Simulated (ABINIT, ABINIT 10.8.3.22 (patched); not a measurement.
**A GW run on TaAgO3 (Pm-3m) in ABINIT, with inputs changed**

A base run on TaAgO3 (Pm-3m), then changed inputs.

Main program and level: ABINIT 10.8.3.22 (patched build); PBEsol and many-body steps on it, plane waves.

## 1. The starting structure

It takes space group Pm-3m (No. 221, cubic). The conventional cell has a = 3.999 Å, b = 3.999 Å, c = 3.999 Å, α = 90.00°, β = 90.00°, γ = 90.00°. Ta has 6 O at 2.00 Å nearest. Nearest to Ag lie 12 O at 2.83 Å. Nearest to O lie 2 Ta at 2.00 Å. Farther neighbours and most contacts between anions are not listed.

The cell and positions are those that the Materials Project relaxed with its own functionals (PBE, PBE+U or r2SCAN), kept fixed. Spin-orbit coupling is left out unless a step names it.

## 2. Screening, 2×2×2 mesh, 46 bands, screening to 87.1 eV

This step: ABINIT 10.8.3.22 (patched build); RPA screening on PBEsol, plane waves, norm-conserving pseudopotentials.

The RPA dielectric matrix is built and inverted for each q.

The input, run.abi:

```
acell 3*1.0 Angstrom
rprim 
  3.999370000000 0.000000000000 0.000000000000
  0.000000000000 3.999370000000 0.000000000000
  0.000000000000 0.000000000000 3.999370000000
ntypat 3
znucl 73 47 8
natom 5
typat 1 2 3 3 3
xred 
  0.000000000000 0.000000000000 0.000000000000
  0.500000000000 0.500000000000 0.500000000000
  0.000000000000 0.000000000000 0.500000000000
  0.000000000000 0.500000000000 0.000000000000
  0.500000000000 0.000000000000 0.000000000000
pp_dirpath "pseudos"
pseudos "Ta.upf, Ag.upf, O.upf"
ecut 37
ngkpt 2 2 2
nshiftk 1
shiftk 0 0 0
kptopt 1
chksymbreak 0
istwfk *1
occopt 1
irdwfk 1
optdriver 3
nband 46
ecuteps 3.2
inclvkb 2
awtr 1
symchi 1
indata_prefix "in"
outdata_prefix "out"
tmpdata_prefix "tmp"
```

Started as:

```sh
$ abinit run.abi > log
```

The log of the run:

```text
.Version 10.8.3.22 of ABINIT. v10.8.2 released Aug 2026.

 Symmetries : space group Pm -3 m (#221); Bravais cP (primitive cubic)
[... echo of the input left out ...]
== DATASET  1 ==================================================================
-   mpi_nproc: 1, omp_nthreads: -1 (-1 if OMP is not activated)

--- !DatasetInfo
iteration_state: {dtset: 1, }
dimensions: {natom: 5, nkpt: 4, mband: 46, nsppol: 1, nspinor: 1, nspden: 1, mpw: 4697, }
cutoff_energies: {ecut:  37.0, pawecutdg:  -1.0, }
electrons: {nelect:   5.00000000E+01, charge:   0.00000000E+00, occopt:   1.00000000E+00, tsmear:   1.00000000E-02, }

 SCREENING: Calculation of the susceptibility and dielectric matrices

 Based on a program developped by R.W. Godby, V. Olevano, G. Onida, and L. Reining.
 Incorporated in ABINIT by V. Olevano, G.-M. Rignanese, and M. Torrent.
.Using double precision arithmetic ; gwpc =  8

[... cell and pseudopotentials left out ...]
--------------------------------------------------------------------------------

 ==== K-mesh for the wavefunctions ====
 Number of points in the irreducible wedge :     4
[... list of points left out ...]
 Together with 48 symmetry operations and time-reversal symmetry
 yields     8 points in the full Brillouin Zone.

 ==== Q-mesh for the screening function ====
 Number of points in the irreducible wedge :     4
[... list of points left out ...]
 Together with 48 symmetry operations and time-reversal symmetry
 yields     8 points in the full Brillouin Zone.

 setmesh: FFT mesh size selected  =    27x   27x   27
          total number of points  =        19683

 vcoul_init : cutoff-mode = AUXILIARY_FUNCTION
 q-points for optical limit:   1
     1)      0.000010    0.000020    0.000030

- screening: taking advantage of time-reversal symmetry
- Maximum band index for partially occupied states nbvw = 25
- Remaining bands to be divided among processors   nbcw = 21
- Number of bands treated by each node ~21

 Number of electrons calculated from density =   50.0000; Expected =   50.0000
 average of density, n =  0.115824
 r_s =    1.2726
 omega_plasma =   32.8288 [eV]

 calculating chi0 at frequencies [eV] :
  1    0.000000E+00    0.000000E+00
  2    0.000000E+00    3.282879E+01

--------------------------------------------------------------------------------
  q-point number  1        q = ( 0.000000, 0.000000, 0.000000) [r.l.u.]
--------------------------------------------------------------------------------
[... chi0 elements left out ...]
 For q-point:  0.000010 0.000020 0.000030
  dielectric constant =  11.6181
  dielectric constant without local fields =  12.0048

  Average fulfillment of the sum rule on Im[epsilon] for q-point    1 :     21.54  [%]
[... wings left out ...]
  q-point number  2        q = ( 0.500000, 0.000000, 0.000000) [r.l.u.]
--------------------------------------------------------------------------------
[... chi0 elements left out ...]
  Average fulfillment of the sum rule on Im[epsilon] for q-point    2 :     31.58  [%]

 [... 2 further q-points ...]
```

Run time: 13 s. Hardware: 1 MPI rank of Arm Neoverse V1, shared host; peak memory 0.24 GiB.

Numbers from this step:

```
ε∞ with local fields, on this mesh, along the program's q direction : 11.62
the same without local fields                                       : 12.00
plasma frequency                                                    : 32.83 eV
plane waves in the screening matrix                                 : 123
```

Local fields lower ε∞ by 3 %. On a Γ-centred mesh this coarse the value itself is usually too large, while a short band sum pulls it down.

## 3. Base

The self-energy is evaluated for the states that the input lists, and the levels follow from it, in one-shot runs by the linearised quasiparticle equation.

This step: G0W0 on PBEsol, plane waves, norm-conserving pseudopotentials.

Edit run.abi of step 2 so:

```diff
@@ -26,8 +26,19 @@
 irdwfk 1
-optdriver 3
+optdriver 4
 nband 46
+gwcalctyp 0
+ecutsigx 37
+symsigma 1
+nkptgw 3
+kptgw 
+  0.5000000000 0.5000000000 0.0000000000
+  0.0000000000 0.0000000000 0.0000000000
+  0.5000000000 0.0000000000 0.0000000000
+bdgw 
+  23 27
+  23 29
+  24 28
 ecuteps 3.2
-inclvkb 2
-awtr 1
-symchi 1
+irdscr 1
+ppmodel 1
 indata_prefix "in"
```

Started as:

```sh
$ abinit run.abi > log
```

The log of the run:

```text
.Version 10.8.3.22 of ABINIT. v10.8.2 released Aug 2026.

 Symmetries : space group Pm -3 m (#221); Bravais cP (primitive cubic)
[... echo of the input left out ...]
== DATASET  1 ==================================================================
-   mpi_nproc: 1, omp_nthreads: -1 (-1 if OMP is not activated)

--- !DatasetInfo
iteration_state: {dtset: 1, }
dimensions: {natom: 5, nkpt: 4, mband: 46, nsppol: 1, nspinor: 1, nspden: 1, mpw: 4697, }
cutoff_energies: {ecut:  37.0, pawecutdg:  -1.0, }
electrons: {nelect:   5.00000000E+01, charge:   0.00000000E+00, occopt:   1.00000000E+00, tsmear:   1.00000000E-02, }

 SIGMA: Calculation of the GW corrections

 Based on a program developped by R.W. Godby, V. Olevano, G. Onida, and L. Reining.
 Incorporated in ABINIT by V. Olevano, G.-M. Rignanese, and M. Torrent.
.Using double precision arithmetic ; gwpc =  8

[... cell and pseudopotentials left out ...]
--------------------------------------------------------------------------------

 ==== K-mesh for the wavefunctions ====
 Number of points in the irreducible wedge :     4
[... list of points left out ...]
 Together with 48 symmetry operations and time-reversal symmetry
 yields     8 points in the full Brillouin Zone.

 ==== Q-mesh for screening function ====
 Number of points in the irreducible wedge :     4
[... list of points left out ...]
 Together with 48 symmetry operations and time-reversal symmetry
 yields     8 points in the full Brillouin Zone.

 vcoul_init : cutoff-mode = AUXILIARY_FUNCTION
 q-points for optical limit:   1
     1)      0.000010    0.000020    0.000030
 setmesh: FFT mesh size selected  =    45x   45x   45
          total number of points  =        91125

 Number of electrons calculated from density =   50.0000; Expected =   50.0000
 average of density, n =  0.115824
 r_s =    1.2726
 omega_plasma =   32.8288 [eV]

 === KS Band Gaps ===
  >>>> For spin  1
   Minimum direct gap =   2.1713 [eV], located at k-point      :   0.5000  0.0000  0.0000
   Fundamental gap    =   1.5877 [eV], Top of valence bands at :   0.5000  0.5000  0.0000
                                       Bottom of conduction at :   0.0000  0.0000  0.0000
 SIGMA fundamental parameters:
 PLASMON POLE MODEL  1
 number of plane-waves for SigmaX                 4697
 number of plane-waves for SigmaC and W            123
 number of plane-waves for wavefunctions          4697
 number of bands                                    46
 number of independent spin polarizations            1
 number of spinorial components                      1
 number of k-points in IBZ                           4
 number of q-points in IBZ                           4
 number of symmetry operations                      48
 number of k-points in BZ                            8
 number of q-points in BZ                            8
 number of frequencies for dSigma/dE                 9
 frequency step for dSigma/dE [eV]                0.25
 number of omega for Sigma on real axis              0
 max omega for Sigma on real axis  [eV]           0.00
 zcut for avoiding poles [eV]                     0.10

 EPSILON^-1 parameters (SCR file):
 dimension of the eps^-1 matrix on file            123
 dimension of the eps^-1 matrix used               123
 number of plane-waves for wavefunctions          4697
 number of bands                                    46
 number of q-points in IBZ                           4
 number of frequencies                               2
 number of real frequencies                          1
 number of imag frequencies                          1

 matrix elements of self-energy operator (all in [eV])

 Perturbative Calculation

--- !SelfEnergy_ee
iteration_state: {dtset: 1, }
kpoint     : [   0.500,    0.500,    0.000, ]
spin       : 1
KS_gap     :    4.691
QP_gap     :    6.479
Delta_QP_KS:    1.787
data: !SigmaeeData |
     Band     E0 <VxcDFT>   SigX SigC(E0)      Z dSigC/dE  Sig(E)    E-E0       E
       23   5.502 -23.721 -29.563   5.518   0.782  -0.279 -23.975  -0.254   5.248
       24   5.502 -23.721 -29.563   5.518   0.782  -0.279 -23.975  -0.254   5.248
       25   6.058 -21.399 -26.342   5.438   0.766  -0.305 -21.019   0.380   6.437
       26  10.749 -17.780 -11.510  -3.543   0.794  -0.259 -15.613   2.167  12.916
       27  10.749 -17.780 -11.510  -3.543   0.794  -0.259 -15.613   2.167  12.916

--- !SelfEnergy_ee
iteration_state: {dtset: 1, }
kpoint     : [   0.000,    0.000,    0.000, ]
spin       : 1
KS_gap     :    2.709
QP_gap     :    3.702
Delta_QP_KS:    0.993
data: !SigmaeeData |
     Band     E0 <VxcDFT>   SigX SigC(E0)      Z dSigC/dE  Sig(E)    E-E0       E
       23   4.936 -20.181 -25.375   5.703   0.764  -0.308 -19.792   0.388   5.325
[...]
--- !SelfEnergy_ee
iteration_state: {dtset: 1, }
kpoint     : [   0.500,    0.000,    0.000, ]
spin       : 1
KS_gap     :    2.171
QP_gap     :    4.130
Delta_QP_KS:    1.959
data: !SigmaeeData |
     Band     E0 <VxcDFT>   SigX SigC(E0)      Z dSigC/dE  Sig(E)    E-E0       E
[...]
26   8.058 -14.934  -8.814  -3.744   0.822  -0.217 -12.981   1.952  10.010
       27  10.688 -17.776 -11.640  -3.437   0.795  -0.258 -15.630   2.146  12.834
       28  10.688 -17.776 -11.640  -3.437   0.795  -0.258 -15.630   2.146  12.834

== END DATASET(S) ==============================================================
================================================================================

 -outvars: echo values of variables after computation  --------
           etotal      0.0000000000E+00
            nband          46
             nkpt           4
          spgroup         221
 [... the other variables as echoed above ...]

 Calculation completed.
```

It took 9.5 s on 1 MPI rank; peak memory 0.27 GiB.

Numbers from this step:

* G0W0 gap on the points computed: 2.589 eV
* starting gap on the mesh: 1.588 eV
* k of the valence top: 0.5, 0.5, 0
* k of the conduction bottom: 0, 0, 0
* Z at the valence top: 0.766
* Z at the conduction bottom: 0.832
* least direct G0W0 gap on the computed points: 3.701 eV

The gap on the mesh goes from 1.59 eV to 2.59 eV, a correction of +1.00 eV.

## 4. Broadening of the poles

Edit run.abi of step 3 so:

```diff
@@ -43,2 +43,3 @@
 ppmodel 1
+zcut 0.01 eV
 indata_prefix "in"
```

Started as:

```sh
$ abinit run.abi > log
```

The log of the run:

```text
.Version 10.8.3.22 of ABINIT. v10.8.2 released Aug 2026.

 Symmetries : space group Pm -3 m (#221); Bravais cP (primitive cubic)
[... echo of the input left out ...]
== DATASET  1 ==================================================================
-   mpi_nproc: 1, omp_nthreads: -1 (-1 if OMP is not activated)

--- !DatasetInfo
iteration_state: {dtset: 1, }
dimensions: {natom: 5, nkpt: 4, mband: 46, nsppol: 1, nspinor: 1, nspden: 1, mpw: 4697, }
cutoff_energies: {ecut:  37.0, pawecutdg:  -1.0, }
electrons: {nelect:   5.00000000E+01, charge:   0.00000000E+00, occopt:   1.00000000E+00, tsmear:   1.00000000E-02, }

 SIGMA: Calculation of the GW corrections

 Based on a program developped by R.W. Godby, V. Olevano, G. Onida, and L. Reining.
 Incorporated in ABINIT by V. Olevano, G.-M. Rignanese, and M. Torrent.
.Using double precision arithmetic ; gwpc =  8

[... cell and pseudopotentials left out ...]
--------------------------------------------------------------------------------

 ==== K-mesh for the wavefunctions ====
 Number of points in the irreducible wedge :     4
[... list of points left out ...]
 Together with 48 symmetry operations and time-reversal symmetry
 yields     8 points in the full Brillouin Zone.

 ==== Q-mesh for screening function ====
 Number of points in the irreducible wedge :     4
[... list of points left out ...]
 Together with 48 symmetry operations and time-reversal symmetry
 yields     8 points in the full Brillouin Zone.

 vcoul_init : cutoff-mode = AUXILIARY_FUNCTION
 q-points for optical limit:   1
     1)      0.000010    0.000020    0.000030
 setmesh: FFT mesh size selected  =    45x   45x   45
          total number of points  =        91125

 Number of electrons calculated from density =   50.0000; Expected =   50.0000
[...]
number of plane-waves for wavefunctions          4697
 number of bands                                    46
 number of q-points in IBZ                           4
 number of frequencies                               2
 number of real frequencies                          1
 number of imag frequencies                          1

 matrix elements of self-energy operator (all in [eV])

 Perturbative Calculation

--- !SelfEnergy_ee
iteration_state: {dtset: 1, }
kpoint     : [   0.500,    0.500,    0.000, ]
spin       : 1
KS_gap     :    4.691
QP_gap     :    6.481
Delta_QP_KS:    1.790
data: !SigmaeeData |
     Band     E0 <VxcDFT>   SigX SigC(E0)      Z dSigC/dE  Sig(E)    E-E0       E
       23   5.502 -23.721 -29.563   5.518   0.782  -0.278 -23.975  -0.254   5.248
       24   5.502 -23.721 -29.563   5.518   0.782  -0.278 -23.975  -0.254   5.248
       25   6.058 -21.399 -26.342   5.438   0.767  -0.305 -21.019   0.380   6.438
[...]
--- !SelfEnergy_ee
iteration_state: {dtset: 1, }
kpoint     : [   0.000,    0.000,    0.000, ]
spin       : 1
KS_gap     :    2.709
QP_gap     :    3.702
Delta_QP_KS:    0.993
data: !SigmaeeData |
     Band     E0 <VxcDFT>   SigX SigC(E0)      Z dSigC/dE  Sig(E)    E-E0       E
[...]
--- !SelfEnergy_ee
iteration_state: {dtset: 1, }
kpoint     : [   0.500,    0.000,    0.000, ]
spin       : 1
KS_gap     :    2.171
QP_gap     :    4.132
Delta_QP_KS:    1.960
data: !SigmaeeData |
     Band     E0 <VxcDFT>   SigX SigC(E0)      Z dSigC/dE  Sig(E)    E-E0       E
[...]
27  10.688 -17.776 -11.640  -3.437   0.795  -0.257 -15.629   2.147  12.834
       28  10.688 -17.776 -11.640  -3.437   0.795  -0.257 -15.629   2.147  12.834

== END DATASET(S) ==============================================================
================================================================================

 -outvars: echo values of variables after computation  --------
           etotal      0.0000000000E+00
            nband          46
             nkpt           4
          spgroup         221
 [... the other variables as echoed above ...]

 Calculation completed.
```

It took 9.5 s on 1 MPI rank; peak memory 0.27 GiB.

Numbers from this step:

```
G0W0 gap on the points computed              : 2.588 eV
starting gap on the mesh                     : 1.588 eV
k of the valence top                         : 0.5, 0.5, 0
k of the conduction bottom                   : 0, 0, 0
Z at the valence top                         : 0.767
Z at the conduction bottom                   : 0.832
least direct G0W0 gap on the computed points : 3.701 eV
```

Against G0W0 in ABINIT (2×2×2 mesh, 46 bands, screening to 87.1 eV, Godby-Needs plasmon pole), the gap moves by −0.001 eV.

## 5. No symmetry in the self-energy

Edit run.abi of step 4 so:

```diff
@@ -30,3 +30,3 @@
 ecutsigx 37
-symsigma 1
+symsigma 0
 nkptgw 3
@@ -43,3 +43,2 @@
 ppmodel 1
-zcut 0.01 eV
 indata_prefix "in"
```

Started as:

```sh
$ abinit run.abi > log
```

The log of the run:

```text
.Version 10.8.3.22 of ABINIT. v10.8.2 released Aug 2026.

 Symmetries : space group Pm -3 m (#221); Bravais cP (primitive cubic)
[... echo of the input left out ...]
== DATASET  1 ==================================================================
-   mpi_nproc: 1, omp_nthreads: -1 (-1 if OMP is not activated)

--- !DatasetInfo
iteration_state: {dtset: 1, }
dimensions: {natom: 5, nkpt: 4, mband: 46, nsppol: 1, nspinor: 1, nspden: 1, mpw: 4697, }
cutoff_energies: {ecut:  37.0, pawecutdg:  -1.0, }
[...]
Band     E0 <VxcDFT>   SigX SigC(E0)      Z dSigC/dE  Sig(E)    E-E0       E
[...]
27  10.688 -17.776 -11.640  -3.432   0.795  -0.258 -15.626   2.150  12.838
       28  10.688 -17.776 -11.640  -3.442   0.795  -0.258 -15.634   2.142  12.830

== END DATASET(S) ==============================================================
================================================================================

 -outvars: echo values of variables after computation  --------
           etotal      0.0000000000E+00
            nband          46
             nkpt           4
          spgroup         221
 [... the other variables as echoed above ...]

 Calculation completed.
```

It took 13 s on 1 MPI rank; peak memory 0.28 GiB.

Numbers from this step:

```
G0W0 gap on the points computed              : 2.589 eV
starting gap on the mesh                     : 1.588 eV
k of the valence top                         : 0.5, 0.5, 0
k of the conduction bottom                   : 0, 0, 0
least direct G0W0 gap on the computed points : 3.7 eV
```

Against G0W0 in ABINIT (2×2×2 mesh, 46 bands, screening to 87.1 eV, Godby-Needs plasmon pole), the gap moves by +0.000 eV.

[end of part 1 of 3]

[Paths, hosts, dates, memory and timing lines, banners, echoed tables and standing remarks are left out of the program output.]

[Logs are printed without paths, hosts, clocks, repeated set-up lines and the standing remarks that a program may print on its own settings, such as how far it seeks lower states.]

[Runs of the session that timed out or met a known fault of the program may be left out.]

[Hosts, paths, dates, database ids (printed as entryN), source tags and the programs' standing remarks are cut or masked in the printed files.]

[G0W0 gaps are taken among the corrected bands and points alone; a level outside them can change the order at an edge.]

[Where the unnamed code stands beside ABINIT at settings called matched, ABINIT's density can come from a denser mesh and the files from another edition; pairs whose starting gaps differed by over 0.03 eV were left out, so agreement reads better than it is.]
